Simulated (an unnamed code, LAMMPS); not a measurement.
# glassy 75SrO-25TiO2 (mol %): does DFT keep the structure that the potential made?

How the cell was made: 63 atoms (21 Sr, 7 Ti, 35 O) placed at random at 4.92 g/cm^3, melted at 4000 K for 10 ps at fixed volume with the Morse and Coulomb pair potential with partial charges (Pedone, Malavasi, Menziani, Cormack and Segre, J. Phys. Chem. B 110, 11780 (2006)). Quenched from 4000 K to 300 K at 25 K/ps and fixed volume, held 10 ps at zero pressure. It then ran for 0.33 ps of ab initio molecular dynamics with the unnamed code (revPBE, PAW, plane waves, no spin); the last two thirds are averaged (110 frames, mean temperature 620 K). Composition: Sr 33.3, Ti 11.1, O 55.6 atom %, 63 atoms, 4.554 g/cm³.

The question is how far the functional moves the structure, and what X-rays and neutrons would then show.

The step of 1 fs has to resolve the fastest vibration, that of the lightest atoms and stiffest bonds. The volume is fixed, since the run is too short for a cell to find its own. One k-point, Γ, is the usual economy for a cell of this size. Smeared occupations keep the forces smooth should levels come near the Fermi energy. A Langevin thermostat samples the right structure once equilibrated, but its friction lowers diffusion.

Contents of input.yaml:

```yaml
crystal:
  lattice:
    - [9.9912, 0.0, 0.0]
    - [0.0, 9.9912, 0.0]
    - [0.0, 0.0, 9.9912]
  atoms:
    - { symbol: Sr, position: [0.61089, 0.09024, 0.26683] }
    - { symbol: Sr, position: [0.86851, 0.80955, 0.70562] }
    - { symbol: Sr, position: [0.99085, 0.12279, 0.77768] }
    - { symbol: Sr, position: [0.98329, 0.23912, 0.47007] }
[... 57 atom lines left out ...]
    - { symbol: O, position: [0.09398, 0.63244, 0.82822] }
    - { symbol: O, position: [0.1313, 0.30988, 0.86157] }
kpoints:
  mp_grid: { grid: [1, 1, 1] }
hamiltonian:
  xc: revpbe
scf:
  occupations: { method: fermi_dirac, width: 0.05 }
output:
  forces: true
md:
  timestep: 1.0
  n_steps: 327
  ensemble: nvt_langevin
  temperature: 600
  initial_velocities: maxwell_boltzmann
  seed: 4567
```

```console
$ dft run input.yaml --threads 4 --pin off --max-ram 8192MiB --backend cpu --events-out ev --progress --plain --runs-dir out
```

```text
Warning: md: disabling space-group detection — thermal motion breaks the input geometry's symmetry, so no spatial operation reduces the k-mesh or symmetrises the density; time reversal is kept, so that k and −k are [...]
Warning: RAYON_NUM_THREADS=4 ignored (pool sized by the plan → 4); use --threads N
Engine: dft, aarch64-unknown-linux-gnu
Pseudopotential: Sr, paw, valence charge 10, recommended cutoff 420 eV (normal), Sr.paw
Pseudopotential: Ti, paw, valence charge 12, recommended cutoff 420 eV (normal), Ti.paw
Pseudopotential: O, paw, valence charge 6, recommended cutoff 420 eV (normal), O.paw
Functional definition: revPBE
Crystal: 63 atoms, lattice volume = 997.362 Å³
Basis set: ecut = 420 eV, 19549 PW (Γ), exchange–correlation on 144×144×144 points (8 copies of the dense FFT grid, shifted against one another)
Bands: 315, of which v1, the nominal top of the filled ones, is band 252 counted from 1 (251 counted from 0)
k-points: 1
[... other set-up lines, SCF lines and steps between those shown are left out ...]
md step     0: t =     0.00 fs  T =   590.5 K  F+E_penalty+E_count = -112035.74725436 eV  E_kin = 4.808472 eV  (13 SCF iters)
md step    32: t =    32.00 fs  T =   563.8 K  F+E_penalty+E_count = -112035.23105344 eV  E_kin = 4.591144 eV  (6 SCF iters)
md step    64: t =    64.00 fs  T =   604.4 K  F+E_penalty+E_count = -112035.49640242 eV  E_kin = 4.922175 eV  (6 SCF iters)
md step    96: t =    96.00 fs  T =   674.8 K  F+E_penalty+E_count = -112036.05275300 eV  E_kin = 5.495406 eV  (6 SCF iters)
md step   128: t =   128.00 fs  T =   669.1 K  F+E_penalty+E_count = -112035.70134483 eV  E_kin = 5.448717 eV  (6 SCF iters)
md step   160: t =   160.00 fs  T =   702.3 K  F+E_penalty+E_count = -112036.48230394 eV  E_kin = 5.718973 eV  (9 SCF iters)
md step   192: t =   192.00 fs  T =   527.8 K  F+E_penalty+E_count = -112035.21392283 eV  E_kin = 4.297951 eV  (7 SCF iters)
md step   224: t =   224.00 fs  T =   611.0 K  F+E_penalty+E_count = -112036.08921353 eV  E_kin = 4.975710 eV  (6 SCF iters)
md step   256: t =   256.00 fs  T =   525.4 K  F+E_penalty+E_count = -112036.53191453 eV  E_kin = 4.278545 eV  (6 SCF iters)
md step   288: t =   288.00 fs  T =   601.4 K  F+E_penalty+E_count = -112037.01707527 eV  E_kin = 4.897068 eV  (6 SCF iters)
md step   320: t =   320.00 fs  T =   604.4 K  F+E_penalty+E_count = -112036.60332736 eV  E_kin = 4.921959 eV  (9 SCF iters)
md step   327: t =   327.00 fs  T =   574.1 K  F+E_penalty+E_count = -112036.28491783 eV  E_kin = 4.675057 eV  (9 SCF iters)
[... last step's energies and forces left out ...]
--- MD trajectory: 327 steps, t = 0.0 → 327.0 fs ---
  final state: T = 574.1 K   F+E_penalty+E_count = -112036.28491783 eV   E_kin = 4.675057 eV
```

Run time: 29 min on 4 threads of Arm Neoverse V2, on a shared host, peak memory 1.3 GiB.

S(Q) is the Faber–Ziman total, Σ ci cj fi fj (Sij − 1)/⟨f⟩² + 1. Below 4 Å⁻¹ the partials are summed on the cell's own reciprocal vectors (from 0.63 Å⁻¹) and folded with a Gaussian of σ = 0.14 Å⁻¹; above it they are transforms of g(r) out to 6.8 Å, tapered over the last 40 %. The fold lowers sharp peaks, and with so few vectors their positions are good to about 0.1 Å⁻¹. X-rays take neutral-atom form factors, neutrons coherent lengths (Sr 7.02, Ti -3.37, O 5.8037 fm). G(r) = 4πrρ₀[g(r) − 1] carries the resolution of a Lorch-windowed transform up to 20 Å⁻¹. The patterns are simulated, not measured. The cell is small: beyond half the box only the part of each shell inside it is counted, and low-Q values rest on few vectors.

| pair | counted to (Å) | mean distance, DFT (Å) | neighbours, DFT | mean distance, start (Å) | neighbours, start |
| --- | --- | --- | --- | --- | --- |
| Ti–O | 3.10 | 2.05 | 5.60 | 1.99 | 5.72 |
| Sr–O | 3.54 | 2.73 | 7.23 | 2.78 | 7.48 |
| O–O | 4.34 | 3.44 | 11.34 | 3.42 | 11.32 |
| Sr–Sr | 4.08 | 3.58 | 6.03 | 3.57 | 6.00 |

Neighbours are of the second element around the first, counted to the first minimum of the DFT pair function in both columns; the start is one frame.

```tsv
Q (Å⁻¹)	X-ray	neutron
1.0	-0.45	-0.26
1.3	-0.37	-0.18
1.6	-0.13	-0.08
1.9	1.12	0.08
2.2	1.82	0.74
2.5	0.85	1.93
2.8	1.09	1.98
3.1	0.85	1.15
3.4	0.88	1.04
3.7	1.03	0.67
4.0	1.23	0.74
4.3	1.10	0.71
4.6	0.88	0.79
4.9	0.79	1.02
5.2	0.89	1.23
5.5	1.08	1.27
5.8	1.16	1.13
6.1	1.10	0.96
6.4	0.97	0.91
6.7	0.90	0.94
7.0	0.92	0.95
7.3	0.98	0.94
7.6	1.03	0.96
7.9	1.05	1.02
8.2	1.05	1.06
8.5	1.03	1.05
8.8	0.98	1.03
9.1	0.95	1.01
9.4	0.96	0.99
9.7	0.98	0.96
10.0	1.01	0.95
10.3	1.04	0.98
10.6	1.04	1.02
10.9	1.00	1.03
11.2	0.97	1.01
11.5	0.98	1.00
11.8	1.02	0.99
```

Maxima of G(r), r in Å (Å⁻²): X-ray: 2.49 (0.09), 3.38 (1.93), 4.29 (-0.02), 5.42 (-0.06); neutron: 2.55 (2.27), 4.97 (0.97), 5.43 (0.91).

Bonded neighbours (only these pairs count: cutoffs Sr–O 3.54 Å, Ti–O 3.1 Å): Sr: 5 0.6 %, 6 23 %, 7 34 %, 8 38 %, 9 4.4 %; Ti: 4 14 %, 5 11 %, 6 74 %; O: 4 6.3 %, 5 48 %, 6 41 %, 7 5.5 %. For Sr–O g doesn't fall to zero at the cutoff, so those shares hang on where it is put. O–Sr–O peak at 70°, O–Ti–O peak at 94° and Sr–O–Sr peak at 80°. These counts come from 15 frames.

**Reading.** The functional takes the mean Ti–O distance from 1.986 to 2.051 Å (+3.2 %, thermal motion included) and its count from 5.72 to 5.60. The mean potential energy of the last third of the averaged stretch lies -16 meV an atom from that of the first third, so this is a relaxing sample and no equilibrium average. Anions around each cation, with the position of the first peak: Sr 7.2 (Sr–O 2.53 Å, to 3.54 Å, a soft count) and Ti 5.6 (Ti–O 1.84 Å, to 3.10 Å). The weights that differ most between the probes (X-ray, neutron): O–O 0.05 and 0.39, Sr–O 0.29 and 0.56 and Sr–Ti 0.16 and -0.07. At 2.64 Å⁻¹ neutrons show a peak (2.14) where X-rays give 0.89: term by term, w(S − 1) with f = Z as a rough X-ray weight: Sr–O +0.66 against +0.35, O–O +0.36 against +0.05 and Ti–O +0.15 against -0.09 (neutron against X-ray). The count across the cutoff moves, by bonds made or broken or by vibration alone; a real comparison needs a melt and quench at this level.

[Logs are printed without paths, hosts, clocks, repeated set-up lines and the standing remarks that a program may print on its own settings, such as how far it seeks lower states.]
